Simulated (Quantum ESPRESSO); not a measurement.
# Grüneisen parameters and expansion of CaS (Fm-3m), part 2 of 8

Aim: how the vibrations of CaS shift with volume, and the expansion that follows.

Experimental results on record:
- heat capacity C_P per formula unit 47.4 J/mol/K near room temperature (given in “High-Throughput Prediction of Finite-Temperature Properties using the Quasi-Harmonic Approximation”, 2016, arXiv:1603.06924)

Quantum ESPRESSO 7.5; DFT LDA, scalar-relativistic, plane waves, PseudoDojo norm-conserving pseudopotentials.

So far. Step 2 (Probe on a coarse mesh): The start is under -3.9 GPa at this level and looks like an insulator or semiconductor on this mesh.

The database entry behind the starting cell differs from later determinations by our own check (0.1 to 0.3 % short, probably kX units), so it need not match the best structure at ambient conditions.

**3. Finding the static equilibrium**

The vibrations must be taken about the equilibrium of this functional, not about the starting cell, so the structure is relaxed.

The input, relax.in:

```
&control
   calculation = 'vc-relax'
   prefix = 'x'
   outdir = './tmp'
   pseudo_dir = './pseudo'
   tprnfor = .true.
   tstress = .true.
   forc_conv_thr = 2.0d-05
   etot_conv_thr = 1.0d-07
   nstep = 40
/
&system
   ibrav = 0
   nat = 2
   ntyp = 2
   ecutwfc = 72.0
   occupations = 'fixed'
   nbnd = 10
/
&electrons
   conv_thr = 1.0d-11
   mixing_beta = 0.7
   electron_maxstep = 100
/
&ions
/
&cell
   press_conv_thr = 0.1
/
ATOMIC_SPECIES
 Ca     40.0780  Ca.upf
 S      32.0600  S.upf
CELL_PARAMETERS angstrom
     0.000000000    2.843000000    2.843000000
     2.843000000    0.000000000    2.843000000
     2.843000000    2.843000000    0.000000000
ATOMIC_POSITIONS crystal
 Ca     0.000000000   0.000000000   0.000000000
 S      0.500000000   0.500000000   0.500000000
K_POINTS automatic
 8 8 8 0 0 0
```

Started as:

```bash
OMP_NUM_THREADS=1 mpirun -n 8 pw.x -nk 8 -in relax.in > relax.out
```

Output:

```text
[banner, memory and clock lines left out]
Program PWSCF v.7.5

     Message from routine setup:
     using ibrav=0 with symmetry is DISCOURAGED, use correct ibrav instead

     G-vector sticks info

     bravais-lattice index     =            0
     lattice parameter (alat)  =       7.5979  a.u.
     unit-cell volume          =     310.1396 (a.u.)^3
     number of atoms/cell      =            2
     number of atomic types    =            2
     number of electrons       =        16.00
     number of Kohn-Sham states=           10
     kinetic-energy cutoff     =      72.0000  Ry
     charge density cutoff     =     288.0000  Ry
     scf convergence threshold =      1.0E-11
     mixing beta               =       0.7000
     number of iterations used =            8  plain     mixing
     energy convergence thresh.=      1.0E-07
     force convergence thresh. =      2.0E-05
     press convergence thresh. =      1.0E-01
     Exchange-correlation= SLA  PW   NOGX NOGC
                           (   1   4   0   0   0   0   0)
     nstep                     =           40

     celldm(1)=   7.597850  celldm(2)=   0.000000  celldm(3)=   0.000000
     celldm(4)=   0.000000  celldm(5)=   0.000000  celldm(6)=   0.000000

     crystal axes: (cart. coord. in units of alat)
               a(1) = (   0.000000   0.707107   0.707107 )
               a(2) = (   0.707107   0.000000   0.707107 )
               a(3) = (   0.707107   0.707107   0.000000 )

     reciprocal axes: (cart. coord. in units 2 pi/alat)
               b(1) = ( -0.707107  0.707107  0.707107 )
               b(2) = (  0.707107 -0.707107  0.707107 )
               b(3) = (  0.707107  0.707107 -0.707107 )

     PseudoPot. # 1 for Ca read from file:
     ./pseudo/Ca.upf
     Pseudo is Norm-conserving + core correction, Zval = 10.0
     Using radial grid of 1724 points,  6 beta functions with:
                l(1) =   0
                l(2) =   0
                l(3) =   1
                l(4) =   1
                l(5) =   2
                l(6) =   2

     PseudoPot. # 2 for S  read from file:
     ./pseudo/S.upf
     Pseudo is Norm-conserving + core correction, Zval =  6.0
     Using radial grid of 1132 points,  6 beta functions with:
                l(1) =   0
                l(2) =   0
                l(3) =   1
                l(4) =   1
                l(5) =   2
                l(6) =   2

     atomic species   valence    mass     pseudopotential
     Ca               10.00    40.07800     Ca( 1.00)
     S                 6.00    32.06000     S ( 1.00)

     48 Sym. Ops., with inversion, found

   Cartesian axes

     site n.     atom                  positions (alat units)
         1        Ca     tau(   1) = (   0.0000000   0.0000000   0.0000000  )
         2        S      tau(   2) = (   0.7071068   0.7071068   0.7071068  )

     number of k points=    29
                       cart. coord. in units 2pi/alat
        k(    1) = (   0.0000000   0.0000000   0.0000000), wk =   0.0039062
        k(    2) = (   0.0883883   0.0883883  -0.0883883), wk =   0.0312500
        k(    3) = (   0.1767767   0.1767767  -0.1767767), wk =   0.0312500
        k(    4) = (   0.2651650   0.2651650  -0.2651650), wk =   0.0312500
        k(    5) = (  -0.3535534  -0.3535534   0.3535534), wk =   0.0156250
        k(    6) = (   0.1767767   0.0000000   0.0000000), wk =   0.0234375
        k(    7) = (   0.2651650   0.0883883  -0.0883883), wk =   0.0937500
        k(    8) = (   0.3535534   0.1767767  -0.1767767), wk =   0.0937500
        k(    9) = (  -0.2651650  -0.4419417   0.4419417), wk =   0.0937500
        k(   10) = (  -0.1767767  -0.3535534   0.3535534), wk =   0.0937500
        k(   11) = (  -0.0883883  -0.2651650   0.2651650), wk =   0.0937500
        k(   12) = (   0.0000000  -0.1767767   0.1767767), wk =   0.0468750
        k(   13) = (   0.3535534   0.0000000   0.0000000), wk =   0.0234375
        k(   14) = (   0.4419417   0.0883883  -0.0883883), wk =   0.0937500
        k(   15) = (  -0.1767767  -0.5303301   0.5303301), wk =   0.0937500
        k(   16) = (  -0.0883883  -0.4419417   0.4419417), wk =   0.0937500
[...]
Dense  grid:    25605 G-vectors     FFT dimensions: (  45,  45,  45)

     Initial potential from superposition of free atoms

     starting charge      15.9957, renormalised to      16.0000
     Starting wfcs are    9 randomized atomic wfcs +    1 random wfcs

     per-process dynamical memory:    23.2 Mb

     Self-consistent Calculation

     iteration #  1     ecut=    72.00 Ry     beta= 0.70
     Davidson diagonalization with overlap
     ethr =  1.00E-02,  avg # of iterations =  7.9

     Threshold (ethr) on eigenvalues was too large:
     Diagonalizing with lowered threshold

     Davidson diagonalization with overlap
     ethr =  5.58E-04,  avg # of iterations =  4.8

     total energy              =     -99.77276935 Ry
     estimated scf accuracy    <       0.07005535 Ry

     iteration #  2     ecut=    72.00 Ry     beta= 0.70
     Davidson diagonalization with overlap
     ethr =  4.38E-04,  avg # of iterations =  4.7

     total energy              =     -99.79004960 Ry
     estimated scf accuracy    <       0.03069085 Ry

     iteration #  3     ecut=    72.00 Ry     beta= 0.70
     Davidson diagonalization with overlap
     ethr =  1.92E-04,  avg # of iterations =  2.6

     total energy              =     -99.79692117 Ry
     estimated scf accuracy    <       0.00033723 Ry

     iteration #  4     ecut=    72.00 Ry     beta= 0.70
     Davidson diagonalization with overlap
     ethr =  2.11E-06,  avg # of iterations = 14.1

     total energy              =     -99.79718267 Ry
     estimated scf accuracy    <       0.00019666 Ry

     iteration #  5     ecut=    72.00 Ry     beta= 0.70
     Davidson diagonalization with overlap
     ethr =  1.23E-06,  avg # of iterations =  4.4

     total energy              =     -99.79723773 Ry
     estimated scf accuracy    <       0.00000617 Ry

     iteration #  6     ecut=    72.00 Ry     beta= 0.70
     Davidson diagonalization with overlap
     ethr =  3.85E-08,  avg # of iterations =  4.0

     total energy              =     -99.79724127 Ry
     estimated scf accuracy    <       0.00000005 Ry

     iteration #  7     ecut=    72.00 Ry     beta= 0.70
     Davidson diagonalization with overlap
     ethr =  3.28E-10,  avg # of iterations =  5.4

     total energy              =     -99.79724136 Ry
     estimated scf accuracy    <       0.00000002 Ry

     iteration #  8     ecut=    72.00 Ry     beta= 0.70
     Davidson diagonalization with overlap
     ethr =  1.19E-10,  avg # of iterations =  2.0

[...]
l(6) =   2

     PseudoPot. # 2 for S  read from file:
     ./pseudo/S.upf
     Pseudo is Norm-conserving + core correction, Zval =  6.0
     Using radial grid of 1132 points,  6 beta functions with:
                l(1) =   0
                l(2) =   0
                l(3) =   1
                l(4) =   1
                l(5) =   2
                l(6) =   2

     atomic species   valence    mass     pseudopotential
     Ca               10.00    40.07800     Ca( 1.00)
     S                 6.00    32.06000     S ( 1.00)

     48 Sym. Ops., with inversion, found

   Cartesian axes

     site n.     atom                  positions (alat units)
         1        Ca     tau(   1) = (   0.0000000   0.0000000  -0.0000000  )
         2        S      tau(   2) = (   0.6917137   0.6917137   0.6917137  )

     number of k points=    29
                       cart. coord. in units 2pi/alat
[...]
k(   22) = (   0.3614212   0.1807106   0.0000000), wk =   0.0937500
        k(   23) = (  -0.2710659  -0.4517765   0.6324872), wk =   0.1875000
        k(   24) = (  -0.1807106  -0.3614212   0.5421318), wk =   0.0937500
        k(   25) = (  -0.1807106  -0.5421318   0.7228425), wk =   0.0937500
        k(   26) = (  -0.0903553  -0.4517765   0.6324872), wk =   0.1875000
        k(   27) = (   0.0000000  -0.3614212   0.5421318), wk =   0.0937500
        k(   28) = (  -0.7228425   0.1807106  -0.0000000), wk =   0.0468750
        k(   29) = (  -0.7228425   0.3614212   0.0000000), wk =   0.0234375

     Dense  grid:    23973 G-vectors     FFT dimensions: (  45,  45,  45)

     Initial potential from superposition of free atoms

     starting charge      15.9957, renormalised to      16.0000
     Starting wfcs are    9 randomized atomic wfcs +    1 random wfcs

     per-process dynamical memory:    22.7 Mb

     Self-consistent Calculation

[...]
c_bands:  1 eigenvalues not converged
     c_bands:  2 eigenvalues not converged
     c_bands:  2 eigenvalues not converged
[...]
total energy              =     -99.80001491 Ry
[...]
iteration #  6     ecut=    72.00 Ry     beta= 0.70
     Davidson diagonalization with overlap
     ethr =  3.87E-09,  avg # of iterations =  4.9

     total energy              =     -99.80001572 Ry
     estimated scf accuracy    <       0.00000003 Ry

     iteration #  7     ecut=    72.00 Ry     beta= 0.70
     Davidson diagonalization with overlap
     ethr =  1.96E-10,  avg # of iterations =  4.4

     total energy              =     -99.80001573 Ry
     estimated scf accuracy    <       0.00000002 Ry

     iteration #  8     ecut=    72.00 Ry     beta= 0.70
     Davidson diagonalization with overlap
     ethr =  1.31E-10,  avg # of iterations =  2.2

     total energy              =     -99.80001574 Ry
     estimated scf accuracy    <          3.2E-12 Ry

     iteration #  9     ecut=    72.00 Ry     beta= 0.70
     Davidson diagonalization with overlap
     ethr =  1.00E-13,  avg # of iterations =  7.6

     total energy              =     -99.80001574 Ry
     estimated scf accuracy    <          1.1E-10 Ry

     iteration # 10     ecut=    72.00 Ry     beta= 0.70
     Davidson diagonalization with overlap
     ethr =  1.00E-13,  avg # of iterations =  3.3

     total energy              =     -99.80001574 Ry
     estimated scf accuracy    <          2.3E-11 Ry

     iteration # 11     ecut=    72.00 Ry     beta= 0.70
     Davidson diagonalization with overlap
     ethr =  1.00E-13,  avg # of iterations =  3.6

     total energy              =     -99.80001574 Ry
     estimated scf accuracy    <          5.1E-13 Ry

     iteration # 12     ecut=    72.00 Ry     beta= 0.70
     Davidson diagonalization with overlap
     ethr =  1.00E-13,  avg # of iterations =  1.0

     total energy              =     -99.80001574 Ry
     estimated scf accuracy    <          2.7E-13 Ry

     iteration # 13     ecut=    72.00 Ry     beta= 0.70
     Davidson diagonalization with overlap
     ethr =  1.00E-13,  avg # of iterations =  1.0

     End of self-consistent calculation

          k = 0.0000 0.0000 0.0000 (  2975 PWs)   bands (ev):

[...]
k = 0.0904 0.0904-0.0904 (  2981 PWs)   bands (ev):

[...]
k = 0.1807 0.1807-0.1807 (  2971 PWs)   bands (ev):

[...]
k = 0.2711 0.2711-0.2711 (  2986 PWs)   bands (ev):

[...]
k = 0.1807-0.0000 0.0000 (  2970 PWs)   bands (ev):

[...]
k = 0.2711 0.0904-0.0904 (  2971 PWs)   bands (ev):

[...]
k = 0.3614 0.1807-0.1807 (  2997 PWs)   bands (ev):

[...]
k = 0.3614-0.0000 0.0000 (  2978 PWs)   bands (ev):

[...]
k = 0.4518 0.0904-0.0904 (  2994 PWs)   bands (ev):

[...]
k =-0.1807-0.5421 0.5421 (  3004 PWs)   bands (ev):

[...]
k =-0.0904-0.4518 0.4518 (  2995 PWs)   bands (ev):

[...]
k =-0.0000-0.3614 0.3614 (  2980 PWs)   bands (ev):

[...]
k = 0.5421-0.0000 0.0000 (  2990 PWs)   bands (ev):

[...]
k =-0.0904-0.6325 0.6325 (  2991 PWs)   bands (ev):

[...]
k = 0.0000-0.5421 0.5421 (  3004 PWs)   bands (ev):

[...]
k =-0.7228 0.0000-0.0000 (  3002 PWs)   bands (ev):

[...]
k = 0.3614 0.1807 0.0000 (  2995 PWs)   bands (ev):

   -32.0243 -13.4001 -13.3097 -13.2824  -4.3490   4.1980   5.5976   5.6199
    10.1490  11.8853

          k =-0.2711-0.4518 0.6325 (  2998 PWs)   bands (ev):

   -32.0192 -13.4415 -13.3284 -13.2927  -4.1275   3.8127   5.1052   5.3479
    10.7197  12.4735

          k =-0.1807-0.3614 0.5421 (  2990 PWs)   bands (ev):

   -32.0172 -13.4593 -13.3329 -13.2994  -4.0326   3.6676   4.9006   5.2478
    11.4653  11.8052

          k =-0.1807-0.5421 0.7228 (  2992 PWs)   bands (ev):

   -32.0173 -13.4240 -13.3360 -13.3173  -4.1926   4.0442   5.3397   5.3830
     9.6424  12.3098

          k =-0.0904-0.4518 0.6325 (  3007 PWs)   bands (ev):

   -32.0152 -13.4180 -13.3657 -13.3229  -4.1015   4.1943   4.7460   5.2248
    10.4471  12.2458

          k = 0.0000-0.3614 0.5421 (  3009 PWs)   bands (ev):

   -32.0160 -13.4199 -13.3715 -13.3094  -4.0729   4.0474   4.7313   5.1921
    11.4203  11.5589

          k =-0.7228 0.1807-0.0000 (  2986 PWs)   bands (ev):

   -32.0144 -13.4217 -13.3468 -13.3394  -4.1761   4.2389   5.2411   5.2524
     9.4609  12.4215

          k =-0.7228 0.3614 0.0000 (  3028 PWs)   bands (ev):

   -32.0144 -13.3843 -13.3843 -13.3474  -4.0967   4.6221   4.6221   4.8366
    11.2866  11.2866

     highest occupied, lowest unoccupied level (ev):     6.5779    8.5511

!    total energy              =     -99.80001574 Ry
     estimated scf accuracy    <          3.3E-14 Ry

     The total energy is the sum of the following terms:
     one-electron contribution =     -25.09899657 Ry
     hartree contribution      =      18.10495459 Ry
     xc contribution           =     -21.04268561 Ry
     ewald contribution        =     -71.76328815 Ry

     convergence has been achieved in  13 iterations

     Forces acting on atoms (cartesian axes, Ry/au):

     atom    1 type  1   force =     0.00000000   -0.00000000    0.00000000
     atom    2 type  2   force =    -0.00000000    0.00000000   -0.00000000

     Total force =     0.000000     Total SCF correction =     0.000000

     Computing stress (Cartesian axis) and pressure

          total   stress  (Ry/bohr**3)                   (kbar)     P=       -0.04
  -0.00000024   0.00000000   0.00000000           -0.04        0.00        0.00
   0.00000000  -0.00000024   0.00000000            0.00       -0.04        0.00
   0.00000000   0.00000000  -0.00000024            0.00        0.00       -0.04

     XML data file, charge density, pseudopotentials, collected wavefunctions
```

Wall time 24 s (8 MPI ranks of Arm Neoverse V1, shared host).

The steps of the relaxation:

```csv
step,energy less that of the first step (eV),largest force (eV/Å),volume (Å³)
1,0.0000,0.0000,45.96
2,-0.0191,0.0000,45.05
3,-0.0355,0.0000,43.71
4,-0.0378,0.0000,42.97
5,-0.0378,0.0000,43.02
6,-0.0378,0.0000,43.02
7,-0.0377,0.0000,43.02
```

```csv
"conventional cell, symmetrised",before,after,change
a (Å),5.686,5.562,-2.2 %
b (Å),5.686,5.562,-2.2 %
c (Å),5.686,5.562,-2.2 %
volume (Å³/atom),22.98,21.51,-6.4 %
```

The relaxed structure:

```
Ca S
1.0
     0.00000    2.78111    2.78111
     2.78111    0.00000    2.78111
     2.78111    2.78111    0.00000
Ca S
1 1
Direct
  0.00000 0.00000 0.00000
  0.50000 0.50000 0.50000
```

This step gave:

```yaml
volume_per_atom: 21.51 Å³
pressure: -0.004 GPa
gap_on_the_k_mesh: 1.973 eV
```

After the last step pw.x solved the final cell once more on a basis chosen for it, which moves the energy without moving the atoms.

(Continued in part 3 of 8.)

[Logs are printed without paths, hosts, clocks, repeated set-up lines and the standing remarks that a program may print on its own settings, such as how far it seeks lower states.]

[Hosts, paths, dates, database ids (printed as entryN), source tags and the programs' standing remarks are cut or masked in the printed files.]

[A step with changed settings may run another functional than the one named; its input shows which.]

[Of the runs on displaced cells, only some may be shown.]
